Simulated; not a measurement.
**Mn3Sn: which magnetic order is lowest**

Wanted: the moments of Mn3Sn and the energy of each order that was tried.

Method: PBE; plane-wave spin-polarised DFT, collinear, default PAW files, self-consistent single point.

**What experiment says.**

For Mn3Sn, hexagonal Mn3Sn (bulk crystal), “Large anomalous Nernst effect at room temperature in a chiral antiferromagnet” (2017, arxiv:1710.00062) quotes earlier work: moment (local Mn sublattice moment in ab-plane) about 3 μB [rounded literature value from earlier neutron diffraction].

### Step 1. Set-up

Symmetry: P6_3/mmc, No. 194, hexagonal system. Conventional cell: a = 5.670 Å, b = 5.670 Å, c = 4.530 Å, α = 90.00°, β = 90.00°, γ = 120.00°. Nearest to Mn lie 4 Sn at 2.79 to 2.84 Å and 8 Mn at 2.80 to 2.84 Å. Sn has 12 Mn at 2.79 to 2.84 Å nearest. Farther neighbours are not listed.

### Step 2. Run 1 (ferro ++++++)

The density is converged from the given moments; the state reached depends on that start.

All moments start parallel, the simplest order.

Input file input.yaml:

```yaml
crystal:
  lattice:
    - [5.67, 0.0, 0.0]
    - [-2.835, 4.9103640395, 0.0]
    - [0.0, 0.0, 4.53]
  atoms:
    - { symbol: Mn, position: [0.833, 0.666, 0.25], spin: 3.5 }
    - { symbol: Mn, position: [0.167, 0.833, 0.75], spin: 3.5 }
    - { symbol: Mn, position: [0.334, 0.167, 0.25], spin: 3.5 }
    - { symbol: Mn, position: [0.167, 0.334, 0.75], spin: 3.5 }
    - { symbol: Mn, position: [0.833, 0.167, 0.25], spin: 3.5 }
    - { symbol: Mn, position: [0.666, 0.833, 0.75], spin: 3.5 }
    - { symbol: Sn, position: [0.3333333333, 0.6666666667, 0.25] }
    - { symbol: Sn, position: [0.6666666667, 0.3333333333, 0.75] }
magnetization:
  spin_polarized: true
kpoints:
  mp_grid: { grid: [8, 8, 8] }
hamiltonian:
  xc: pbe
scf:
  occupations: { method: fermi_dirac, width: 0.1 }
  lower_state_search: "off"
checkpoint:
  write: ground.run
  compress: false
  write_wavefunctions: false
  write_every: 100000
```

Started as:

```
$ dft run input.yaml --threads 4 --pin off --max-ram 8192MiB --backend cpu --events-out ev --progress --plain --runs-dir out
```

Numbers of over 12 decimals in the logs are rounded to 6 here.

The program printed:

```text
Engine: dft, aarch64-unknown-linux-gnu
Pseudopotentials: kind: paw
Pseudopotential: Mn, paw, valence charge 15, recommended cutoff 420 eV (normal), Mn.paw
Pseudopotential: Sn, paw, valence charge 14, recommended cutoff 420 eV (normal), Sn.paw
Functional definition: PBE
  parameter kappa = 0.804
  parameter beta = 0.066725
  exchange = pbe_x(kappa = kappa, mu = beta*pi^2/3)
  correlation = pbe_c(beta = beta)
Crystal: 8 atoms, lattice volume = 126.123 Å³
Basis set: ecut = 420 eV, 2451 PW (Γ)
Bands: 84, of which v1, the nominal top of the filled ones, is band 59 counted from 1 (58 counted from 0)
Symmetry: 24 space group operations
Space group: P63/mmc (ITA 194), of the structure as read, at distance tolerance 5.0e-5 Å
Magnetic group: BNS 194.263 (UNI 1493), of the structure as read, at distance tolerance 5.0e-5 Å
k-points: 50 of 512
Non-local potential: Mn, projectors of the file, l = 0: 3, l = 1: 2, l = 2: 3, l = 3: 1
Non-local potential: Sn, projectors of the file, l = 0: 2, l = 1: 2, l = 2: 2, l = 3: 2
PAW form: soft (Blöchl's): semilocal exchange-correlation on the pseudo side does not see the compensation charge
PAW one-centre angular grid: Mn, 590 points (default); XC on 64 Gauss nodes
PAW one-centre angular grid: Sn, 590 points (default); XC on 64 Gauss nodes
Initial density: superposition of atomic densities (chi_scale 0.1, normalization cell)
Starting moments: Σ|m| = 21 μB on 6 of 8 sites
Initial wavefunctions: pseudopotential atomic-orbital guess
Functional: x = pbe(κ = 0.804, μ = 0.219515), c = pbe(β = 0.066725)
iter 1 solved again at ethr=2.95e-3 eV; its pass at ethr=3.10e-3 eV (dr2=3.48e0 eV) is discarded
SCF iter   1: F=—  HF=-35440.352601 eV  |F-HF|=—  |Δ(HF+E_count)|=         —  Δρ=2.32e-2 (↑2.32e-2 ↓2.28e-2)  dr2=3.48e0  dr2_m=1.02e-1  M=19.200 μB ∫|m|=19.903 μB  β_m=0.30  ethr=2.95e-3  ⟨swp⟩=1.8  Hψ=40323  notcnv=0
Mixer restart at iter 1: flushing history
preconditioner: auto → Kerker (q_TF=auto, 2.698 Å⁻¹)  [metal: Δε(μ)=0.008 eV  Ē_g=11.589 eV  σ=0.100 eV  W_gap=0.02  n_scr=44 (ndim 8)  ℏωp=27.7 eV  f_vac=0.000  D(μ)=6.55/eV (n_scr^D=70)]
spin=Collinear: Kerker preconditioning applied to the charge; magnetization (m = ρ↑ − ρ↓) channel mixes plain (no charge-response kernel on spin).
spin-set hold released at iteration 1 (the charge has settled, or the pull on large starting moments outlasts its swing): the magnetisation degrees of freedom join the quasi-Newton model from the next iteration; the mixer history was flushed
SCF iter   2: F=—  HF=-35440.006200 eV  |F-HF|=—  |Δ(HF+E_count)|=   3.46e-1  Δρ=1.48e-2 (↑1.19e-2 ↓1.48e-2)  dr2=1.32e0  dr2_m=6.87e-2  M=19.045 μB ∫|m|=19.810 μB  β_m=0.44  ethr=2.95e-3  ⟨swp⟩=2.2  Hψ=10543  notcnv=0
SCF iter   3: F=—  HF=-35439.853644 eV  |F-HF|=—  |Δ(HF+E_count)|=   1.53e-1  Δρ=7.69e-3 (↑6.44e-3 ↓7.69e-3)  dr2=4.05e-1  dr2_m=1.52e-2  M=18.890 μB ∫|m|=19.774 μB  β_m=0.55  ethr=1.12e-3  ⟨swp⟩=2.0  Hψ=11100  notcnv=0  defer=712
SCF iter   4: F=—  HF=-35439.772680 eV  |F-HF|=—  |Δ(HF+E_count)|=   8.10e-2  Δρ=1.70e-3 (↑1.70e-3 ↓1.70e-3)  dr2=2.26e-2  dr2_m=1.58e-4  M=18.751 μB ∫|m|=19.739 μB  β_m=0.69  ethr=3.43e-4  ⟨swp⟩=2.0  Hψ=11977  notcnv=0  defer=718
SCF iter   5: F=—  HF=-35439.764241 eV  |F-HF|=—  |Δ(HF+E_count)|=   8.44e-3  Δρ=8.44e-4 (↑5.94e-4 ↓8.44e-4)  dr2=2.42e-3  dr2_m=1.77e-4  M=18.766 μB ∫|m|=19.755 μB  β_m=0.85  ethr=1.91e-5  ⟨swp⟩=2.3  Hψ=12777  notcnv=0  defer=706
SCF iter   6: F=—  HF=-35439.763770 eV  |F-HF|=—  |Δ(HF+E_count)|=   4.71e-4  Δρ=6.98e-4 (↑6.98e-4 ↓1.57e-4)  dr2=5.63e-4  dr2_m=1.24e-4  M=18.797 μB ∫|m|=19.779 μB  β_m=0.92  ethr=2.05e-6  ⟨swp⟩=2.2  Hψ=11036  notcnv=0  defer=706
SCF iter   7: F=—  HF=-35439.763735 eV  |F-HF|=—  |Δ(HF+E_count)|=   3.51e-5  Δρ=1.52e-4 (↑1.52e-4 ↓4.46e-5)  dr2=2.51e-5  dr2_m=8.63e-6  M=18.803 μB ∫|m|=19.784 μB  β_m=0.92  ethr=4.77e-7  ⟨swp⟩=2.0  Hψ=9283  notcnv=0  defer=706
SCF iter   8: F=—  HF=-35439.763725 eV  |F-HF|=—  |Δ(HF+E_count)|=   9.38e-6  Δρ=3.05e-5 (↑2.65e-5 ↓3.05e-5)  dr2=3.19e-6  dr2_m=2.19e-8  M=18.805 μB ∫|m|=19.787 μB  β_m=0.96  ethr=2.13e-8  ⟨swp⟩=2.1  Hψ=11532  notcnv=0  defer=706
SCF iter   9: F=-35439.763725 eV  HF=-35439.763725 eV  |F-HF|=2.70e-8  |Δ(HF+E_count)|=   3.07e-7  Δρ=5.69e-6 (↑4.51e-6 ↓5.69e-6)  dr2=5.49e-8  dr2_m=1.10e-8  M=18.806 μB ∫|m|=19.787 μB  ethr=8.47e-11  ⟨swp⟩=2.0  Hψ=23525  notcnv=0
SCF 1 converged in 9 iterations: F = -35439.763725 eV  dr2 = 5.49e-8
  greatest PAW one-centre occupation: 1.002 electrons in one spin orbital (limit 2), on the Mn atom at site 3 (counted from 0), in its partial waves of l = 1
SCF converged after 9 iterations
Magnetization: 18.8059 μB (68.4029 up, 49.5971 down)
Absolute magnetization: 19.7960 μB (∫|ρ↑−ρ↓|, with the PAW one-centre terms)
Spin contamination: 0.3917 ħ² per cell (⟨S²⟩ above its minimum at these occupations)
Per-site moments (μB) at R_I (Å): [(3.138781, 1.151946), (3.138781, 1.151946), (3.138781, 1.151946), (3.138781, 1.151946), (3.138781, 1.151946), (3.138781, 1.151946), (-0.128389, 1.151946), (-0.128389, 1.151946)]
Free energy (F): -35439.763725 eV
Harris-Foulkes:  -35439.763725 eV  (|F-HF|=2.70e-8)
Internal energy: -35439.546001 eV  (E = F + TS)
E sigma→0 (E₀):  -35439.654863 eV
Entropy (-TS):   -0.217724 eV (-27.216 meV/atom)
Fermi energy:    15.145198 eV
--- Per-component energies (eV) ---
  E_band       = -1426.850878
  E_kinetic    = 2199.368746
  E_local      = -12711.482226  (includes V_loc(G=0)·N_el)
  E_nonlocal   = 1416.772911
  E_hartree    = 5637.384629
  E_xc         = -1440.206702
  E_vxc        = -1056.727585  (∫ρ·V_xc dr)
  E_paw        = -16102.293176  (= ΣΔE_a)
  E_vpaw       = -2549.558991  (= ΣTr[D̂ρ^β])
  E_aug_tail   = -0.000057  (compensation charges beyond the density's cutoff)
  E_ewald      = -14439.090126
  E_smearing   = -0.217724  (= −TS)
  E_closure    = -0.000000  (closes the sum)
  Σ components = -35439.763725   (vs F -35439.763725, Δ=0.00e0)
```

Wall time 23 s (4 threads of Arm Neoverse V1, shared host); peak memory 1 GiB; 84 s of CPU time.

In the SCF lines HF is the Harris–Foulkes energy and dr2 the Hartree energy of the density residual, in eV; the loop may stop once dr2 is under the threshold and the program's other checks hold. Hψ counts applications of the Hamiltonian.

Site moment by atom:

```csv
atom,site moment (μB)
Mn1,3.14
Mn2,3.14
Mn3,3.14
Mn4,3.14
Mn5,3.14
Mn6,3.14
Sn7,-0.13
Sn8,-0.13
```

The run ends ferromagnetic, with moments up to 3.14 μB.

### Step 3. Run 2 (antiferro +−+−+−)

Opposed moments come next; the k mesh has the same density, so that energies compare.

input.yaml, the sections that differ from step 2:

```yaml
crystal:
  lattice:
    - [5.67, 0.0, 0.0]
    - [-2.835, 4.9103640395, 0.0]
    - [0.0, 0.0, 4.53]
  atoms:
    - { symbol: Mn, position: [0.833, 0.666, 0.25], spin: 3.5 }
    - { symbol: Mn, position: [0.167, 0.833, 0.75], spin: -3.5 }
    - { symbol: Mn, position: [0.334, 0.167, 0.25], spin: 3.5 }
    - { symbol: Mn, position: [0.167, 0.334, 0.75], spin: -3.5 }
    - { symbol: Mn, position: [0.833, 0.167, 0.25], spin: 3.5 }
    - { symbol: Mn, position: [0.666, 0.833, 0.75], spin: -3.5 }
    - { symbol: Sn, position: [0.3333333333, 0.6666666667, 0.25] }
    - { symbol: Sn, position: [0.6666666667, 0.3333333333, 0.75] }
# magnetization, kpoints, hamiltonian, scf, checkpoint: as in step 2
```

The program printed:

```text
[...]
Crystal: 8 atoms, lattice volume = 126.123 Å³
Basis set: ecut = 420 eV, 2451 PW (Γ)
Bands: 84, of which v1, the nominal top of the filled ones, is band 59 counted from 1 (58 counted from 0)
Symmetry: 12 space group operations
[...]
k-points: 50 of 512 (time reversal used)
[...]
Starting moments: Σ|m| = 21 μB on 6 of 8 sites
Starting magnetic order: antiferromagnet; an inversion exchanges its spin sublattices: spin-degenerate at every k-point
[...]
SCF iter  12: F=-35439.884491 eV  HF=-35439.884491 eV  |F-HF|=1.98e-8  |Δ(HF+E_count)|=   1.97e-7  Δρ=5.06e-6 (↑5.06e-6 ↓4.51e-6)  dr2=5.46e-8  dr2_m=1.48e-8  M=0.000 μB ∫|m|=18.628 μB  ethr=8.47e-11  ⟨swp⟩=2.0  Hψ=22594  notcnv=0
SCF 1 converged in 12 iterations: F = -35439.884491 eV  dr2 = 5.46e-8
[...]
SCF converged after 12 iterations
Magnetization: 0.0000 μB (59.0000 up, 59.0000 down)
Absolute magnetization: 18.6386 μB (∫|ρ↑−ρ↓|, with the PAW one-centre terms)
[...]
Per-site moments (μB) at R_I (Å): [(2.969297, 1.151946), (-2.969293, 1.151946), (2.969297, 1.151946), (-2.969293, 1.151946), (2.969297, 1.151946), (-2.969293, 1.151946), (-0.0063999, 1.151946), (0.0063998, 1.151946)]
Free energy (F): -35439.884491 eV
[...]
Internal energy: -35439.543636 eV  (E = F + TS)
E sigma→0 (E₀):  -35439.714063 eV
Entropy (-TS):   -0.340855 eV (-42.607 meV/atom)
Fermi energy:    15.201395 eV
[...]
```

Wall time 41 s (4 threads); peak memory 1 GiB.

Site moment by atom:

```csv
atom,site moment (μB)
Mn1,2.97
Mn2,-2.97
Mn3,2.97
Mn4,-2.97
Mn5,2.97
Mn6,-2.97
Sn7,-0.01
Sn8,0.01
```

The run ends antiferromagnetic, with moments up to 2.97 μB, 15.1 meV an atom below the first run in free energy.

### Step 4. Order 3, typed as antiferro ++−+−−

The density is converged from the given moments; the state reached depends on that start.

input.yaml, the sections that differ from step 3:

```yaml
crystal:
  lattice:
    - [5.67, 0.0, 0.0]
    - [-2.835, 4.9103640395, 0.0]
    - [0.0, 0.0, 4.53]
  atoms:
    - { symbol: Mn, position: [0.833, 0.666, 0.25], spin: 3.5 }
    - { symbol: Mn, position: [0.167, 0.833, 0.75], spin: 3.5 }
    - { symbol: Mn, position: [0.334, 0.167, 0.25], spin: -3.5 }
    - { symbol: Mn, position: [0.167, 0.334, 0.75], spin: 3.5 }
    - { symbol: Mn, position: [0.833, 0.167, 0.25], spin: -3.5 }
    - { symbol: Mn, position: [0.666, 0.833, 0.75], spin: -3.5 }
    - { symbol: Sn, position: [0.3333333333, 0.6666666667, 0.25] }
    - { symbol: Sn, position: [0.6666666667, 0.3333333333, 0.75] }
# magnetization, kpoints, hamiltonian, scf, checkpoint: as in step 3
```

The program printed:

```text
[...]
Crystal: 8 atoms, lattice volume = 126.123 Å³
Basis set: ecut = 420 eV, 2451 PW (Γ)
Bands: 84, of which v1, the nominal top of the filled ones, is band 59 counted from 1 (58 counted from 0)
Symmetry: 2 space group operations
[...]
k-points: 170 of 512 (time reversal used)
[...]
Starting moments: Σ|m| = 21 μB on 6 of 8 sites
[...]
Per-site moments (μB) at R_I (Å): [(3.195708, 1.151946), (2.879688, 1.151946), (-3.090282, 1.151946), (3.090276, 1.151946), (-2.879716, 1.151946), (-3.195733, 1.151946), (-0.00241021, 1.151946), (0.00241081, 1.151946)]
Free energy (F): -35440.028755 eV
[...]
Internal energy: -35439.701389 eV  (E = F + TS)
E sigma→0 (E₀):  -35439.865072 eV
Entropy (-TS):   -0.327365 eV (-40.921 meV/atom)
Fermi energy:    15.263600 eV
[...]
[key lines of the parts left out:]
SCF converged after 20 iterations
Magnetization: -0.0001 μB (59.0000 up, 59.0000 down)
```

Wall time 3 min (4 threads); peak memory 2.4 GiB.

Site moment by atom:

```csv
atom,site moment (μB)
Mn1,3.20
Mn2,2.88
Mn3,-3.09
Mn4,3.09
Mn5,-2.88
Mn6,-3.20
Sn7,0.00
Sn8,0.00
```

The run ends antiferromagnetic, with moments up to 3.20 μB, 33.1 meV an atom below the first run in free energy.

### Step 5. Order 4, typed as antiferro q=(0,1/2,0) +−+−+−−+−+−+

Wavevectors q are in fractions of the reciprocal vectors of the first cell as typed.

This order needs a doubled cell of 16 atoms.

Input file input.yaml:

```yaml
crystal:
  lattice:
    - [5.67, 0.0, 0.0]
    - [-5.67, 9.820728079, 0.0]
    - [0.0, 0.0, 4.53]
  atoms:
    - { symbol: Mn, position: [0.833, 0.333, 0.25], spin: 3.5 }
    - { symbol: Mn, position: [0.833, 0.833, 0.25], spin: -3.5 }
    - { symbol: Mn, position: [0.167, 0.4165, 0.75], spin: 3.5 }
    - { symbol: Mn, position: [0.167, 0.9165, 0.75], spin: -3.5 }
    - { symbol: Mn, position: [0.334, 0.0835, 0.25], spin: 3.5 }
    - { symbol: Mn, position: [0.334, 0.5835, 0.25], spin: -3.5 }
    - { symbol: Mn, position: [0.167, 0.167, 0.75], spin: -3.5 }
    - { symbol: Mn, position: [0.167, 0.667, 0.75], spin: 3.5 }
    - { symbol: Mn, position: [0.833, 0.0835, 0.25], spin: -3.5 }
    - { symbol: Mn, position: [0.833, 0.5835, 0.25], spin: 3.5 }
    - { symbol: Mn, position: [0.666, 0.4165, 0.75], spin: -3.5 }
    - { symbol: Mn, position: [0.666, 0.9165, 0.75], spin: 3.5 }
    - { symbol: Sn, position: [0.3333333333, 0.3333333334, 0.25] }
    - { symbol: Sn, position: [0.3333333333, 0.8333333333, 0.25] }
    - { symbol: Sn, position: [0.6666666667, 0.1666666666, 0.75] }
    - { symbol: Sn, position: [0.6666666667, 0.6666666666, 0.75] }
magnetization:
  spin_polarized: true
kpoints:
  mp_grid: { grid: [8, 4, 8] }
hamiltonian:
  xc: pbe
scf:
  occupations: { method: fermi_dirac, width: 0.1 }
  lower_state_search: "off"
checkpoint:
  write: ground.run
  compress: false
  write_wavefunctions: false
  write_every: 100000
```

The program printed:

```text
[...]
Crystal: 16 atoms, lattice volume = 252.246 Å³
Basis set: ecut = 420 eV, 4937 PW (Γ)
Bands: 167, of which v1, the nominal top of the filled ones, is band 118 counted from 1 (117 counted from 0)
Symmetry: 4 space group operations
[...]
k-points: 90 of 256
[...]
Starting moments: Σ|m| = 42 μB on 12 of 16 sites
[...]
Free energy (F): -70879.853923 eV
[...]
Internal energy: -70879.183721 eV  (E = F + TS)
E sigma→0 (E₀):  -70879.518822 eV
Entropy (-TS):   -0.670201 eV (-41.888 meV/atom)
Fermi energy:    15.230166 eV
[...]
[key lines of the parts left out:]
SCF converged after 20 iterations
Magnetization: 0.0000 μB (118.0000 up, 118.0000 down)
```

Elapsed: 3.7 min, on 4 threads; peak memory 4.6 GiB.

The run ends antiferromagnetic, with moments up to 3.27 μB, 20.4 meV an atom below the first run in free energy.

(Continued in part 2 of 2.)

[Logs and program files are shortened in this print: banners, set-up blocks, solver, clock and traceback lines can be left out without a mark of their own.]

[Logs are printed without paths, hosts, clocks, repeated set-up lines and the standing remarks that a program may print on its own settings, such as how far it seeks lower states.]

[Hosts, paths, dates, database ids (printed as entryN), source tags and the programs' standing remarks are cut or masked in the printed files.]

[Where a cell is said to come from a database of computed structures, the database is the Materials Project.]
